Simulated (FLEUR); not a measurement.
# BeCo: cost and accuracy of all numerical settings together, part 2 of 3

Wanted: the cheapest choice of all numerical settings together that holds the magnetic results of BeCo.

FLEUR MaX-R8.1; PBE; all-electron FLAPW, Dirac cores, scalar-relativistic bands.

So far. Step 2 (Rung 1 (Kmax 2.6 1/bohr, mesh 4×4×4), start ferro +): After 29 cycles the seed has died away: no moment is left. Step 3 (Rung 1 (Kmax 2.6 1/bohr, mesh 2×4×4), start antiferro …): This start lies -0.1 meV a seeded atom from the first; its moments have collapsed.

## Step 4: Rung 2 (Kmax 3.2 1/bohr, mesh 8×8×8), start ferro +

The k list default-1 (kpts.xml, not shown) is a Γ-centred 8×8×8 mesh.

Input file inp.xml:

```
<?xml version="1.0" encoding="UTF-8" standalone="no"?>
<fleurInput fleurInputVersion="0.39">
   <comment>
      BeCo
   </comment>
   <calculationSetup>
      <cutoffs Kmax="3.2" Gmax="9.6" GmaxXC="9.6" numbands="0"/>
      <scfLoop itmax="90" minDistance="0.00002" maxIterBroyd="15" imix="Anderson" alpha="0.05" precondParam="0.0" spinf="2.0" sdNocoIR="T"/>
      <coreElectrons ctail="T" frcor="F" kcrel="0" coretail_lmax="0"/>
      <xcFunctional name="pbe" relativisticCorrections="F"/>
      <magnetism jspins="2"/>
      <soc l_soc="F" theta="0.0" phi="0.0" spav="F"/>
      <expertModes spex="0" secvar="F"/>
      <geometryOptimization l_f="F" forcealpha="1.0" forcemix="BFGS" epsdisp="0.00001" epsforce="0.00001"/>
      <ldaU l_linMix="F" mixParam="0.05" spinf="1.0"/>
   </calculationSetup>
   <cell>
      <bzIntegration valenceElectrons="19.0" mode="hist" fermiSmearingEnergy="0.00183747">
         <kPointListSelection listName="default-1"/>
         <xi:include xmlns:xi="http://www.w3.org/2001/XInclude" href="kpts.xml"> </xi:include>
      </bzIntegration>
      <xi:include xmlns:xi="http://www.w3.org/2001/XInclude" href="sym.xml"> </xi:include>
      <bulkLattice scale="1.0">
         <bravaisMatrix>
            <row-1>    4.9246262807075993     0.0000000000000000     0.0000000000000000</row-1>
            <row-2>    0.0000000000000000     4.9246262807075993     0.0000000000000000</row-2>
            <row-3>    0.0000000000000000     0.0000000000000000     4.9246262807075993</row-3>
         </bravaisMatrix>
      </bulkLattice>
   </cell>
   <atomSpecies>
      <species name="Beryllium (Be)" element="Be" atomicNumber="4">
         <mtSphere radius="1.5" gridPoints="497" logIncrement="0.02"/>
         <atomicCutoffs lmax="6" lnonsphr="6"/>
         <electronConfig flipSpins="F">
            <coreConfig>(1s1/2)</coreConfig>
            <valenceConfig>(2s1/2)</valenceConfig>
         </electronConfig>
         <energyParameters s="2" p="2" d="3" f="4"/>
      </species>
      <species name="Cobalt (Co2.001" element="Co" atomicNumber="27">
         <mtSphere radius="2.4" gridPoints="793" logIncrement="0.015"/>
         <atomicCutoffs lmax="6" lnonsphr="6"/>
         <electronConfig flipSpins="F">
            <coreConfig>(1s1/2) (2s1/2) (2p1/2) (2p3/2)</coreConfig>
            <valenceConfig>(3s1/2) (3p1/2) (3p3/2) (4s1/2) (3d3/2) (3d5/2)</valenceConfig>
            <stateOccupation state="(3d3/2)" spinUp="1.5005" spinDown="1.2995"/>
            <stateOccupation state="(3d5/2)" spinUp="3.0" spinDown="1.2"/>
         </electronConfig>
         <energyParameters s="4" p="4" d="3" f="4"/>
         <lo type="SCLO" l="0" n="3" eDeriv="0"/>
         <lo type="SCLO" l="1" n="3" eDeriv="0"/>
      </species>
   </atomSpecies>
   <atomGroups>
      <atomGroup species="Beryllium (Be)">
         <relPos label="                   1">.0000000000 .0000000000 .0000000000</relPos>
         <force calculate="T" relaxXYZ="TTT"/>
      </atomGroup>
      <atomGroup species="Cobalt (Co2.001">
         <relPos label="                   2">1.000/2.000 1.000/2.000 1.000/2.000</relPos>
         <force calculate="T" relaxXYZ="TTT"/>
      </atomGroup>
   </atomGroups>
   <output dos="F" band="F" slice="F">
      <bandDOS minEnergy="-.5*Htr" maxEnergy="0.5*Htr" sigma="0.015" storeEVData="T"/>
      <plotting iplot="0" polar="F">
         <plot TwoD="T" vec1="  1.0  0.0  0.0" vec2="  0.0  1.0  0.0" vec3="  0.0  0.0  1.0" zero="  0.0  0.0  0.0" file="plot"/>
      </plotting>
      <moessbauerParams electricFieldGradient="F" isomerShift="F" coreHyperfine="F" valenceHyperfine="F"/>
   </output>
</fleurInput>
```

Input file crystal.txt:

```
BeCo
&input film=F cartesian=F /
2.60600000000  0.00000000000  0.00000000000
0.00000000000  2.60600000000  0.00000000000
0.00000000000  0.00000000000  2.60600000000
1.8897261246
1.0 1.0 1.0

2
4 0.00000000000  0.00000000000  0.00000000000
27 0.50000000000  0.50000000000  0.50000000000 : 2.001

&kpt div1=8 div2=8 div3=8 gamma=T /
```

Launch:

```
$ OMP_NUM_THREADS=1 inpgen -f crystal.txt > inpgen.log  # inp.xml is then edited as shown
$ OMP_NUM_THREADS=1 mpirun -n 4 fleur_MPI > fleur.log
```

The log of the run:

```text
[banner, memory and clock lines left out]
Welcome to FLEUR        (www.flapw.de)
      MaX-Release 8.1          (www.max-centre.eu)

 ========== k-point set info ==========
 Selected k-point list: default-1
 k-point list type: mesh
 0 x 0 x 0
 Number of k points: 36

 [... set-up left out ...]
 Iteration:     1   Distance:      22.13395513 me/bohr^3
Nuclear radius smaller than smallest radial mesh point for atom type 1 -- skipping its core isomer shift
 Iteration:     2   Distance:      21.99937843 me/bohr^3
[...]
<sumOfEigenvalues value="     -809.5038989552">
               <coreElectrons value="-794.5768766892"/>
               <valenceElectrons value="-14.9270222660"/>
            </sumOfEigenvalues>
         [... left out ...]
            <freeEnergy value="-1408.2625186236"/>
            <extrapolationTo0K value="-1408.2622211342"/>
         </totalEnergy>
         <densityConvergence units="me/bohr^3">
            <chargeDensity spin="1" distance="0.0000060053"/>
            <chargeDensity spin="2" distance="0.0000030827"/>
            <overallChargeDensity distance="0.0000089832"/>
            <spinDensity distance="0.0000032304"/>
         </densityConvergence>
      </iteration>
```

Run time: 6.2 s. Hardware: 4 MPI ranks of Intel Xeon Platinum 8488C (Sapphire Rapids), shared host; peak memory 0.21 GiB; 24 s of CPU time.

Read from the output:

- free energy: -38320.7753 eV
- program's band gap on this mesh (in a metal only a level spacing): 0.02768 eV
- magnetization: 0.4029 μB
- final state: ferromagnetic
- largest moment: 0.4432 μB

The largest moment moves by +0.44 μB from rung 1, at 1.2 times its CPU time.

## Step 5: Rung 2 (Kmax 3.2 1/bohr, mesh 4×8×8), start antiferro q=(1/2,1/2,1/2) +-

The k list default-1 (kpts.xml, not shown) is a Γ-centred 4×8×8 mesh.

inp.xml: that of step 4 with these lines changed.

```diff
@@ -17,3 +17,3 @@
    <cell>
-      <bzIntegration valenceElectrons="19.0" mode="hist" fermiSmearingEnergy="0.00183747">
+      <bzIntegration valenceElectrons="38.0" mode="hist" fermiSmearingEnergy="0.00183747">
          <kPointListSelection listName="default-1"/>
@@ -24,5 +24,5 @@
          <bravaisMatrix>
-            <row-1>    4.9246262807075993     0.0000000000000000     0.0000000000000000</row-1>
-            <row-2>    0.0000000000000000     4.9246262807075993     0.0000000000000000</row-2>
-            <row-3>    0.0000000000000000     0.0000000000000000     4.9246262807075993</row-3>
+            <row-1>    9.8492525614151987     0.0000000000000000     0.0000000000000000</row-1>
+            <row-2>    4.9246262807075993     4.9246262807075993     0.0000000000000000</row-2>
+            <row-3>    4.9246262807075993     0.0000000000000000     4.9246262807075993</row-3>
          </bravaisMatrix>
@@ -53,2 +53,15 @@
       </species>
+      <species name="Cobalt (Co-2.001" element="Co" atomicNumber="27">
+         <mtSphere radius="2.4" gridPoints="793" logIncrement="0.015"/>
+         <atomicCutoffs lmax="6" lnonsphr="6"/>
+         <electronConfig flipSpins="F">
+            <coreConfig>(1s1/2) (2s1/2) (2p1/2) (2p3/2)</coreConfig>
+            <valenceConfig>(3s1/2) (3p1/2) (3p3/2) (4s1/2) (3d3/2) (3d5/2)</valenceConfig>
+            <stateOccupation state="(3d3/2)" spinUp="1.2995" spinDown="1.5005"/>
+            <stateOccupation state="(3d5/2)" spinUp="1.2" spinDown="3.0"/>
+         </electronConfig>
+         <energyParameters s="4" p="4" d="3" f="4"/>
+         <lo type="SCLO" l="0" n="3" eDeriv="0"/>
+         <lo type="SCLO" l="1" n="3" eDeriv="0"/>
+      </species>
    </atomSpecies>
@@ -56,3 +69,4 @@
       <atomGroup species="Beryllium (Be)">
-         <relPos label="                   1">.0000000000 .0000000000 .0000000000</relPos>
+         <relPos label="                   1">-1.000/4.000 .0000000000 .0000000000</relPos>
+         <relPos label="                   2">1.000/4.000 .0000000000 .0000000000</relPos>
          <force calculate="T" relaxXYZ="TTT"/>
@@ -60,3 +74,7 @@
       <atomGroup species="Cobalt (Co2.001">
-         <relPos label="                   2">1.000/2.000 1.000/2.000 1.000/2.000</relPos>
+         <relPos label="                   3">1.000/2.000 1.000/2.000 1.000/2.000</relPos>
+         <force calculate="T" relaxXYZ="TTT"/>
+      </atomGroup>
+      <atomGroup species="Cobalt (Co-2.001">
+         <relPos label="                   4">.0000000000 1.000/2.000 1.000/2.000</relPos>
          <force calculate="T" relaxXYZ="TTT"/>
```

Input file crystal.txt:

```
BeCo
&input film=F cartesian=F /
5.21200000000  0.00000000000  0.00000000000
2.60600000000  2.60600000000  0.00000000000
2.60600000000  0.00000000000  2.60600000000
1.8897261246
1.0 1.0 1.0

4
4 0.00000000000  0.00000000000  0.00000000000
4 0.50000000000  0.00000000000  0.00000000000
27 0.75000000000  0.50000000000  0.50000000000 : 2.001
27 0.25000000000  0.50000000000  0.50000000000 : -2.001

&kpt div1=4 div2=8 div3=8 gamma=T /
```

The log of the run:

```text
[banner, memory and clock lines left out]
Welcome to FLEUR        (www.flapw.de)
      MaX-Release 8.1          (www.max-centre.eu)

 ========== k-point set info ==========
 Selected k-point list: default-1
 k-point list type: mesh
 0 x 0 x 0
 Number of k points: 40

 [... set-up left out ...]
 Iteration:     1   Distance:      24.32769962 me/bohr^3
Nuclear radius smaller than smallest radial mesh point for atom type 1 -- skipping its core isomer shift
 Iteration:     2   Distance:      23.93998834 me/bohr^3
[...]
<sumOfEigenvalues value="    -1619.0053098542">
               <coreElectrons value="-1589.1566705962"/>
               <valenceElectrons value="-29.8486392580"/>
            </sumOfEigenvalues>
         [... left out ...]
            <freeEnergy value="-2816.5241763484"/>
            <extrapolationTo0K value="-2816.5232855785"/>
         </totalEnergy>
         <densityConvergence units="me/bohr^3">
            <chargeDensity spin="1" distance="0.0000017749"/>
            <chargeDensity spin="2" distance="0.0000017802"/>
            <overallChargeDensity distance="0.0000027051"/>
            <spinDensity distance="0.0000023068"/>
         </densityConvergence>
      </iteration>
```

It took 14 s on 4 MPI ranks; peak memory 0.25 GiB; 56 s of CPU time.

Read from the output:

* free energy: -76641.5272 eV
* program's band gap on this mesh (in a metal only a level spacing): 1.20e-9 eV
* final state: non-magnetic

This start lies +11.7 meV a seeded atom from the first, a change of +11.8 meV since rung 1; its moments have collapsed.

## Step 6: Rung 3 (Kmax 4 1/bohr, mesh 10×10×10), start ferro +

The k list default-1 (kpts.xml, not shown) is a Γ-centred 10×10×10 mesh.

Input file inp.xml:

```
<?xml version="1.0" encoding="UTF-8" standalone="no"?>
<fleurInput fleurInputVersion="0.39">
   <comment>
      BeCo
   </comment>
   <calculationSetup>
      <cutoffs Kmax="4.0" Gmax="12.0" GmaxXC="12.0" numbands="0"/>
      <scfLoop itmax="90" minDistance="0.00002" maxIterBroyd="15" imix="Anderson" alpha="0.05" precondParam="0.0" spinf="2.0" sdNocoIR="T"/>
      <coreElectrons ctail="T" frcor="F" kcrel="0" coretail_lmax="0"/>
      <xcFunctional name="pbe" relativisticCorrections="F"/>
      <magnetism jspins="2"/>
      <soc l_soc="F" theta="0.0" phi="0.0" spav="F"/>
      <expertModes spex="0" secvar="F"/>
      <geometryOptimization l_f="F" forcealpha="1.0" forcemix="BFGS" epsdisp="0.00001" epsforce="0.00001"/>
      <ldaU l_linMix="F" mixParam="0.05" spinf="1.0"/>
   </calculationSetup>
   <cell>
      <bzIntegration valenceElectrons="19.0" mode="hist" fermiSmearingEnergy="0.00183747">
         <kPointListSelection listName="default-1"/>
         <xi:include xmlns:xi="http://www.w3.org/2001/XInclude" href="kpts.xml"> </xi:include>
      </bzIntegration>
      <xi:include xmlns:xi="http://www.w3.org/2001/XInclude" href="sym.xml"> </xi:include>
      <bulkLattice scale="1.0">
         <bravaisMatrix>
            <row-1>    4.9246262807075993     0.0000000000000000     0.0000000000000000</row-1>
            <row-2>    0.0000000000000000     4.9246262807075993     0.0000000000000000</row-2>
            <row-3>    0.0000000000000000     0.0000000000000000     4.9246262807075993</row-3>
         </bravaisMatrix>
      </bulkLattice>
   </cell>
   <atomSpecies>
      <species name="Beryllium (Be)" element="Be" atomicNumber="4">
         <mtSphere radius="1.5" gridPoints="497" logIncrement="0.02"/>
         <atomicCutoffs lmax="8" lnonsphr="6"/>
         <electronConfig flipSpins="F">
            <coreConfig>(1s1/2)</coreConfig>
            <valenceConfig>(2s1/2)</valenceConfig>
         </electronConfig>
         <energyParameters s="2" p="2" d="3" f="4"/>
      </species>
      <species name="Cobalt (Co2.001" element="Co" atomicNumber="27">
         <mtSphere radius="2.4" gridPoints="793" logIncrement="0.015"/>
         <atomicCutoffs lmax="8" lnonsphr="6"/>
         <electronConfig flipSpins="F">
            <coreConfig>(1s1/2) (2s1/2) (2p1/2) (2p3/2)</coreConfig>
            <valenceConfig>(3s1/2) (3p1/2) (3p3/2) (4s1/2) (3d3/2) (3d5/2)</valenceConfig>
            <stateOccupation state="(3d3/2)" spinUp="1.5005" spinDown="1.2995"/>
            <stateOccupation state="(3d5/2)" spinUp="3.0" spinDown="1.2"/>
         </electronConfig>
         <energyParameters s="4" p="4" d="3" f="4"/>
         <lo type="SCLO" l="0" n="3" eDeriv="0"/>
         <lo type="SCLO" l="1" n="3" eDeriv="0"/>
      </species>
   </atomSpecies>
   <atomGroups>
      <atomGroup species="Beryllium (Be)">
         <relPos label="                   1">.0000000000 .0000000000 .0000000000</relPos>
         <force calculate="T" relaxXYZ="TTT"/>
      </atomGroup>
      <atomGroup species="Cobalt (Co2.001">
         <relPos label="                   2">1.000/2.000 1.000/2.000 1.000/2.000</relPos>
         <force calculate="T" relaxXYZ="TTT"/>
      </atomGroup>
   </atomGroups>
   <output dos="F" band="F" slice="F">
      <bandDOS minEnergy="-.5*Htr" maxEnergy="0.5*Htr" sigma="0.015" storeEVData="T"/>
      <plotting iplot="0" polar="F">
         <plot TwoD="T" vec1="  1.0  0.0  0.0" vec2="  0.0  1.0  0.0" vec3="  0.0  0.0  1.0" zero="  0.0  0.0  0.0" file="plot"/>
      </plotting>
      <moessbauerParams electricFieldGradient="F" isomerShift="F" coreHyperfine="F" valenceHyperfine="F"/>
   </output>
</fleurInput>
```

Input file crystal.txt:

```
BeCo
&input film=F cartesian=F /
2.60600000000  0.00000000000  0.00000000000
0.00000000000  2.60600000000  0.00000000000
0.00000000000  0.00000000000  2.60600000000
1.8897261246
1.0 1.0 1.0

2
4 0.00000000000  0.00000000000  0.00000000000
27 0.50000000000  0.50000000000  0.50000000000 : 2.001

&kpt div1=10 div2=10 div3=10 gamma=T /
```

The log of the run:

```text
[banner, memory and clock lines left out]
Welcome to FLEUR        (www.flapw.de)
      MaX-Release 8.1          (www.max-centre.eu)

 ========== k-point set info ==========
 Selected k-point list: default-1
 k-point list type: mesh
 10 x 10 x 10
 Number of k points: 56

 [... set-up left out ...]
 Iteration:     1   Distance:      24.21746130 me/bohr^3
Nuclear radius smaller than smallest radial mesh point for atom type 1 -- skipping its core isomer shift
 Iteration:     2   Distance:      23.97137217 me/bohr^3
[...]
<sumOfEigenvalues value="     -808.8098358130">
               <coreElectrons value="-794.2854243910"/>
               <valenceElectrons value="-14.5244114220"/>
            </sumOfEigenvalues>
         [... left out ...]
            <freeEnergy value="-1408.2705259103"/>
            <extrapolationTo0K value="-1408.2702467948"/>
         </totalEnergy>
         <densityConvergence units="me/bohr^3">
            <chargeDensity spin="1" distance="0.0000056121"/>
            <chargeDensity spin="2" distance="0.0000031922"/>
            <overallChargeDensity distance="0.0000036160"/>
            <spinDensity distance="0.0000083844"/>
         </densityConvergence>
      </iteration>
```

Run time: 14 s. Hardware: 4 MPI ranks; peak memory 0.23 GiB; 53 s of CPU time.

Read from the output:

```yaml
free_energy: -38320.9932 eV
program_s_band_gap_on_this_mesh_in_a_metal_only_a_level_spacing: 0.005624 eV
magnetization: 0.4152 μB
final_state: ferromagnetic
largest_moment: 0.4465 μB
```

The largest moment is that of rung 2, at 2.2 times its CPU time.

## Step 7: Rung 3 (Kmax 4 1/bohr, mesh 5×10×10), start antiferro q=(1/2,1/2,1/2) +-

The k list default-1 (kpts.xml, not shown) is a Γ-centred 5×10×10 mesh.

inp.xml: that of step 6 with these lines changed.

```diff
@@ -17,3 +17,3 @@
    <cell>
-      <bzIntegration valenceElectrons="19.0" mode="hist" fermiSmearingEnergy="0.00183747">
+      <bzIntegration valenceElectrons="38.0" mode="hist" fermiSmearingEnergy="0.00183747">
          <kPointListSelection listName="default-1"/>
@@ -24,5 +24,5 @@
          <bravaisMatrix>
-            <row-1>    4.9246262807075993     0.0000000000000000     0.0000000000000000</row-1>
-            <row-2>    0.0000000000000000     4.9246262807075993     0.0000000000000000</row-2>
-            <row-3>    0.0000000000000000     0.0000000000000000     4.9246262807075993</row-3>
+            <row-1>    9.8492525614151987     0.0000000000000000     0.0000000000000000</row-1>
+            <row-2>    4.9246262807075993     4.9246262807075993     0.0000000000000000</row-2>
+            <row-3>    4.9246262807075993     0.0000000000000000     4.9246262807075993</row-3>
          </bravaisMatrix>
@@ -53,2 +53,15 @@
       </species>
+      <species name="Cobalt (Co-2.001" element="Co" atomicNumber="27">
+         <mtSphere radius="2.4" gridPoints="793" logIncrement="0.015"/>
+         <atomicCutoffs lmax="8" lnonsphr="6"/>
+         <electronConfig flipSpins="F">
+            <coreConfig>(1s1/2) (2s1/2) (2p1/2) (2p3/2)</coreConfig>
+            <valenceConfig>(3s1/2) (3p1/2) (3p3/2) (4s1/2) (3d3/2) (3d5/2)</valenceConfig>
+            <stateOccupation state="(3d3/2)" spinUp="1.2995" spinDown="1.5005"/>
+            <stateOccupation state="(3d5/2)" spinUp="1.2" spinDown="3.0"/>
+         </electronConfig>
+         <energyParameters s="4" p="4" d="3" f="4"/>
+         <lo type="SCLO" l="0" n="3" eDeriv="0"/>
+         <lo type="SCLO" l="1" n="3" eDeriv="0"/>
+      </species>
    </atomSpecies>
@@ -56,3 +69,4 @@
       <atomGroup species="Beryllium (Be)">
-         <relPos label="                   1">.0000000000 .0000000000 .0000000000</relPos>
+         <relPos label="                   1">-1.000/4.000 .0000000000 .0000000000</relPos>
+         <relPos label="                   2">1.000/4.000 .0000000000 .0000000000</relPos>
          <force calculate="T" relaxXYZ="TTT"/>
@@ -60,3 +74,7 @@
       <atomGroup species="Cobalt (Co2.001">
-         <relPos label="                   2">1.000/2.000 1.000/2.000 1.000/2.000</relPos>
+         <relPos label="                   3">1.000/2.000 1.000/2.000 1.000/2.000</relPos>
+         <force calculate="T" relaxXYZ="TTT"/>
+      </atomGroup>
+      <atomGroup species="Cobalt (Co-2.001">
+         <relPos label="                   4">.0000000000 1.000/2.000 1.000/2.000</relPos>
          <force calculate="T" relaxXYZ="TTT"/>
```

Input file crystal.txt:

```
BeCo
&input film=F cartesian=F /
5.21200000000  0.00000000000  0.00000000000
2.60600000000  2.60600000000  0.00000000000
2.60600000000  0.00000000000  2.60600000000
1.8897261246
1.0 1.0 1.0

4
4 0.00000000000  0.00000000000  0.00000000000
4 0.50000000000  0.00000000000  0.00000000000
27 0.75000000000  0.50000000000  0.50000000000 : 2.001
27 0.25000000000  0.50000000000  0.50000000000 : -2.001

&kpt div1=5 div2=10 div3=10 gamma=T /
```

The log of the run:

```text
[banner, memory and clock lines left out]
Welcome to FLEUR        (www.flapw.de)
      MaX-Release 8.1          (www.max-centre.eu)

 ========== k-point set info ==========
 Selected k-point list: default-1
 k-point list type: mesh
 0 x 0 x 0
 Number of k points: 64

 [... set-up left out ...]
 Iteration:     1   Distance:      24.37700918 me/bohr^3
Nuclear radius smaller than smallest radial mesh point for atom type 1 -- skipping its core isomer shift
 Iteration:     2   Distance:      23.95180184 me/bohr^3
[...]
<sumOfEigenvalues value="    -1617.5714193773">
               <coreElectrons value="-1588.5538760676"/>
               <valenceElectrons value="-29.0175433098"/>
            </sumOfEigenvalues>
         [... left out ...]
            <freeEnergy value="-2816.5406303248"/>
            <extrapolationTo0K value="-2816.5399412107"/>
         </totalEnergy>
         <densityConvergence units="me/bohr^3">
            <chargeDensity spin="1" distance="0.0000034839"/>
            <chargeDensity spin="2" distance="0.0000034832"/>
            <overallChargeDensity distance="0.0000056106"/>
            <spinDensity distance="0.0000041304"/>
         </densityConvergence>
      </iteration>
```

Elapsed: 38 s, on 4 MPI ranks; peak memory 0.29 GiB; 2.5 min of CPU time.

Read from the output:

- free energy: -76641.9750 eV
- program's band gap on this mesh (in a metal only a level spacing): 1.00e-10 eV
- final state: non-magnetic

This start lies +5.7 meV a seeded atom from the first, a change of -6.0 meV since rung 2; its moments have collapsed.

(Part 2 of 3 ends here.)

[Logs and program files are shortened in this print: banners, set-up blocks, solver, clock and traceback lines can be left out without a mark of their own.]

[Logs are printed without paths, hosts, clocks, repeated set-up lines and the standing remarks that a program may print on its own settings, such as how far it seeks lower states.]

[Hosts, paths, dates, database ids (printed as entryN), source tags and the programs' standing remarks are cut or masked in the printed files.]

[Where a cell is said to come from a database of computed structures, the database is the Materials Project.]
